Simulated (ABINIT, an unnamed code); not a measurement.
**How the form of the self-energy moves the gap of SnSe2 (P-3m1)**

Wanted: the gap of SnSe2 (P-3m1) under several approximations, with cost.

Method: PBE and many-body steps on it, plane waves, in ABINIT 10.8.3.

**The experiments to reproduce.**

- Gap 1.21 ± 0.04 eV: quasiparticle gap from STS band edges on large flat area; scanning tunneling spectroscopy, log dI/dV edge fit; 77.6 K; bulk crystal (n-type SnSe2 region of partially converted crystal) (“Lateral heterostructures formed by thermally converting n-type SnSe2 to p-type SnSe”, 2018, arxiv:1804.01202).

- Gap 1 eV: indirect gap from optical absorption (approximate); optical absorption; bulk crystal (quoted in “Lateral heterostructures formed by thermally converting n-type SnSe2 to p-type SnSe”, 2018, arxiv:1804.01202).

- Gap 1.207 eV: direct band-edge excitonic transition; piezoreflectance; 300 K; bulk crystal (CVT-grown single crystal) (“Temperature Dependent Excitonic Transition Energy and Enhanced Electron-Phonon Coupling in Layered Ternary SnS2-xSex Semiconductors with Fully Tunable Stoichiometry”, 2021, pmc:8069899).

Most raw output is cut from this account.

## Step 1: The starting structure

It takes space group P-3m1 (No. 164, trigonal). The conventional cell has a = 3.811 Å, b = 3.811 Å, c = 6.136 Å, α = 90.00°, β = 90.00°, γ = 120.00°. Sn has 6 Se at 2.68 Å nearest. Nearest to Se lie 3 Sn at 2.68 Å. Farther neighbours and most contacts between anions are not listed.

The cell and positions come from the Crystallography Open Database and are kept as given unless a step says otherwise.

## Step 2: Empty states on the mesh, 3×3×2 mesh, 582 bands

This step: ABINIT 10.8.3; DFT, PBE, plane waves, norm-conserving pseudopotentials.

The sums over transitions need many empty states on a uniform mesh; this step solves for them.

File run.abi:

```
acell 3*1.0 Angstrom
rprim 
  3.810999999987 0.000000000003 0.000000000000
  -1.905499999996 3.300422813810 0.000000000000
  0.000000000000 0.000000000000 6.136000000000
ntypat 2
znucl 50 34
natom 3
typat 1 2 2
xred 
  0.000000000000 0.000000000000 0.000000000000
  0.333333333333 0.666666666667 0.249000000000
  0.666666666667 0.333333333333 0.751000000000
pp_dirpath "pseudos"
pseudos "Sn.upf, Se.upf"
ecut 48
ngkpt 3 3 2
nshiftk 1
shiftk 0 0 0
kptopt 1
chksymbreak 0
iscf -2
irdden 1
istwfk *1
nband 582
nbdbuf 52
tolwfr 1e-09
nstep 60
prtvol 0
indata_prefix "in"
outdata_prefix "out"
tmpdata_prefix "tmp"
```

Started as:

```bash
$ OMP_NUM_THREADS=1 mpirun -n 6 abinit run.abi > log
```

Wall time 7.7 min (6 MPI ranks of Arm Neoverse V1, shared host); peak memory 1.1 GiB.

Numbers from this step:

```yaml
gap: 1.100 eV
k_of_the_valence_top: 0, 0, 0
k_of_the_conduction_bottom: 0, 0, 0
least_direct_gap: 1.100 eV
k_points_computed: 6
lowest_point_of_the_top_converged_band_above_the_valence_top: 186.9134 eV
```

On this mesh the gap is 1.100 eV.

The density comes from a self-consistent run that is not shown.

## Step 3: Screening, 3×3×2 mesh, 237 bands, screening to 176.9 eV

The RPA dielectric matrix is built and inverted for each q.

This step: RPA screening on PBE, plane waves, norm-conserving pseudopotentials.

Edit run.abi of step 2 so:

```diff
@@ -21,10 +21,11 @@
 chksymbreak 0
-iscf -2
-irdden 1
 istwfk *1
-nband 582
-nbdbuf 52
-tolwfr 1e-09
-nstep 60
-prtvol 0
+occopt 1
+irdwfk 1
+optdriver 3
+nband 237
+ecuteps 6.5
+inclvkb 2
+awtr 1
+symchi 1
 indata_prefix "in"
```

Started as:

```bash
$ OMP_NUM_THREADS=1 mpirun -n 8 abinit run.abi > log
```

Run time: 80 s. Hardware: 8 MPI ranks; peak memory 2.8 GiB.

This step gave:

```yaml
eps_infinity_with_local_fields_on_this_mesh_along_the_program_s_q_direction: 19.57
the_same_without_local_fields: 22.29
plasma_frequency: 35.36 eV
plane_waves_in_the_screening_matrix: 391
```

Local fields lower ε∞ by 12 %. On a Γ-centred mesh this coarse the value itself is usually too large, while a short band sum pulls it down.

## Step 4: G0W0, Godby-Needs plasmon pole

The self-energy is evaluated for the states that the input lists, and the levels follow from it, in one-shot runs by the linearised quasiparticle equation.

This step: G0W0 on PBE, plane waves, norm-conserving pseudopotentials.

Edit run.abi of step 3 so:

```diff
@@ -24,8 +24,15 @@
 irdwfk 1
-optdriver 3
+optdriver 4
 nband 237
+gwcalctyp 0
+ecutsigx 48
+symsigma 1
+nkptgw 1
+kptgw 
+  0.0000000000 0.0000000000 0.0000000000
+bdgw 
+  33 37
 ecuteps 6.5
-inclvkb 2
-awtr 1
-symchi 1
+irdscr 1
+ppmodel 1
 indata_prefix "in"
```

Elapsed: 11 s, on 8 MPI ranks; peak memory 2 GiB; 86 s of CPU time.

Numbers from this step:

* G0W0 gap on the points computed: 1.700 eV
* starting gap on the mesh: 1.100 eV
* k of the valence top: 0, 0, 0
* k of the conduction bottom: 0, 0, 0
* Z at the valence top: 0.792
* Z at the conduction bottom: 0.809
* least direct G0W0 gap on the computed points: 1.700 eV

The gap on the mesh goes from 1.10 eV to 1.70 eV, a correction of +0.60 eV.

## Step 5: G0W0, von der Linden-Horsch plasmon pole

Edit run.abi of step 4 so:

```diff
@@ -36,3 +36,3 @@
 irdscr 1
-ppmodel 1
+ppmodel 3
 indata_prefix "in"
```

It took 8.3 s on 8 MPI ranks; peak memory 1.7 GiB.

Numbers from this step:

```
G0W0 gap on the points computed              : 1.79 eV
starting gap on the mesh                     : 1.100 eV
k of the valence top                         : 0, 0, 0
k of the conduction bottom                   : 0, 0, 0
Z at the valence top                         : 0.868
Z at the conduction bottom                   : 0.881
least direct G0W0 gap on the computed points : 1.79 eV
```

Against G0W0 in ABINIT (3×3×2 mesh, 237 bands, screening to 176.9 eV, Godby-Needs plasmon pole), the gap moves by +0.090 eV.

## Step 6: G0W0, Hybertsen-Louie plasmon pole

Edit run.abi of step 5 so:

```diff
@@ -36,3 +36,3 @@
 irdscr 1
-ppmodel 3
+ppmodel 2
 indata_prefix "in"
```

Wall time 11 s (8 MPI ranks); peak memory 1.9 GiB.

Numbers from this step:

| Item | Value |
| --- | --- |
| G0W0 gap on the points computed | 1.797 eV |
| starting gap on the mesh | 1.100 eV |
| k of the valence top | 0, 0, 0 |
| k of the conduction bottom | 0, 0, 0 |
| least direct G0W0 gap on the computed points | 1.797 eV |

Against G0W0 in ABINIT (3×3×2 mesh, 237 bands, screening to 176.9 eV, Godby-Needs plasmon pole), the gap moves by +0.097 eV.

## Step 7: One-shot Hartree-Fock

This step: one-shot Hartree-Fock on PBE, plane waves, norm-conserving pseudopotentials.

Edit run.abi of step 6 so:

```diff
@@ -25,4 +25,4 @@
 optdriver 4
-nband 237
-gwcalctyp 0
+nband 39
+gwcalctyp 5
 ecutsigx 48
@@ -34,5 +34,4 @@
   33 37
-ecuteps 6.5
-irdscr 1
-ppmodel 2
+ixc_sigma 40
+fftgw 31
 indata_prefix "in"
```

Elapsed: 3.9 s, on 8 MPI ranks; peak memory 0.74 GiB.

Numbers from this step:

* quasiparticle gap on the points computed: 6.977 eV
* starting gap on the mesh: 1.100 eV
* k of the valence top: 0, 0, 0
* k of the conduction bottom: 0, 0, 0
* least direct quasiparticle gap on the computed points: 6.977 eV

Against G0W0 in ABINIT (3×3×2 mesh, 237 bands, screening to 176.9 eV, Godby-Needs plasmon pole), the gap moves by +5.277 eV.

## Step 8: Side by side

Times are wall times on 8 MPI ranks of Arm Neoverse V1, shared host, good to a factor of about two. A run's time includes the screening step that it read.

| run | mesh | bands | screening cutoff (eV) | DFT gap (eV) | gap on the mesh (eV) | direct (eV) | ε∞ used | time |
| --- | --- | --- | --- | --- | --- | --- | --- | --- |
| G0W0, Godby-Needs plasmon pole | 3×3×2 | 237 | 176.9 | 1.100 | 1.700 | 1.700 | 19.57 | 90 s |
| G0W0, von der Linden-Horsch plasmon pole | 3×3×2 | 237 | 176.9 | 1.100 | 1.790 | 1.790 | 19.57 | 88 s |
| G0W0, Hybertsen-Louie plasmon pole | 3×3×2 | 237 | 176.9 | 1.100 | 1.797 | 1.797 | 19.57 | 90 s |
| one-shot Hartree-Fock | 3×3×2 | - | - | 1.100 | 6.977 | 6.977 | - | 3.9 s |

## Step 9: Outcome

- G0W0, Godby-Needs plasmon pole: 1.700 eV
- G0W0, von der Linden-Horsch plasmon pole: 1.790 eV
- G0W0, Hybertsen-Louie plasmon pole: 1.797 eV
- one-shot Hartree-Fock: 6.977 eV
- known limits: not at the basis limit; no spin-orbit coupling; coarse k mesh

In words: G0W0, von der Linden-Horsch plasmon pole: +0.090 eV against G0W0, Godby-Needs plasmon pole. G0W0, Hybertsen-Louie plasmon pole: +0.097 eV against G0W0, Godby-Needs plasmon pole. One-shot Hartree-Fock: +5.277 eV against G0W0, Godby-Needs plasmon pole. Bare exchange alone opens the gap to 6.98 eV; against G0W0, correlation takes back 5.28 eV. Against experiment, by G0W0, Godby-Needs plasmon pole: the gap of 1.70 eV lies +0.49 eV from the measured 1.21 ± 0.04 eV (electronic, 77.6 K, 2018); the gap of 1.70 eV lies +0.70 eV from the measured 1 eV (indirect, quoted 2018); the direct gap of 1.70 eV lies +0.49 eV from the measured 1.207 eV (exciton, 300 K, 2021). An exciton line or allowed optical edge lies below the quasiparticle gap by the binding energy; a forbidden edge can push the onset above it. These are gaps on the mesh, at modest bands and cutoff. The calculation has static nuclei and no excitons; a measured gap holds zero-point and thermal motion, which mostly lowers it. Bands and cutoff are finite, so the gap is not at the basis limit. The miss can reach some tenths of an eV and take either sign; the mesh is an error of its own. In the G0W0 runs levels were corrected at 1 k point alone, so a gap called «on the mesh» is the least over those, and an edge elsewhere would be missed. A denser mesh or path gives a starting gap of 0.75 eV: the GW mesh misses a band edge, so its gaps are not the fundamental one. The 3×3×2 mesh is coarse for this cell, which bears on the long-range parts of exchange and screening. The many-body steps are scalar-relativistic: spin-orbit coupling is not in them.

[Paths, hosts, dates, memory and timing lines, banners, echoed tables and standing remarks are left out of the program output.]

[Logs are printed without paths, hosts, clocks, repeated set-up lines and the standing remarks that a program may print on its own settings, such as how far it seeks lower states.]

[Runs of the session that timed out or met a known fault of the program may be left out.]

[Hosts, paths, dates, database ids (printed as entryN), source tags and the programs' standing remarks are cut or masked in the printed files.]

[G0W0 gaps are taken among the corrected bands and points alone; a level outside them can change the order at an edge.]

[Where the unnamed code stands beside ABINIT at settings called matched, ABINIT's density can come from a denser mesh and the files from another edition; pairs whose starting gaps differed by over 0.03 eV were left out, so agreement reads better than it is.]
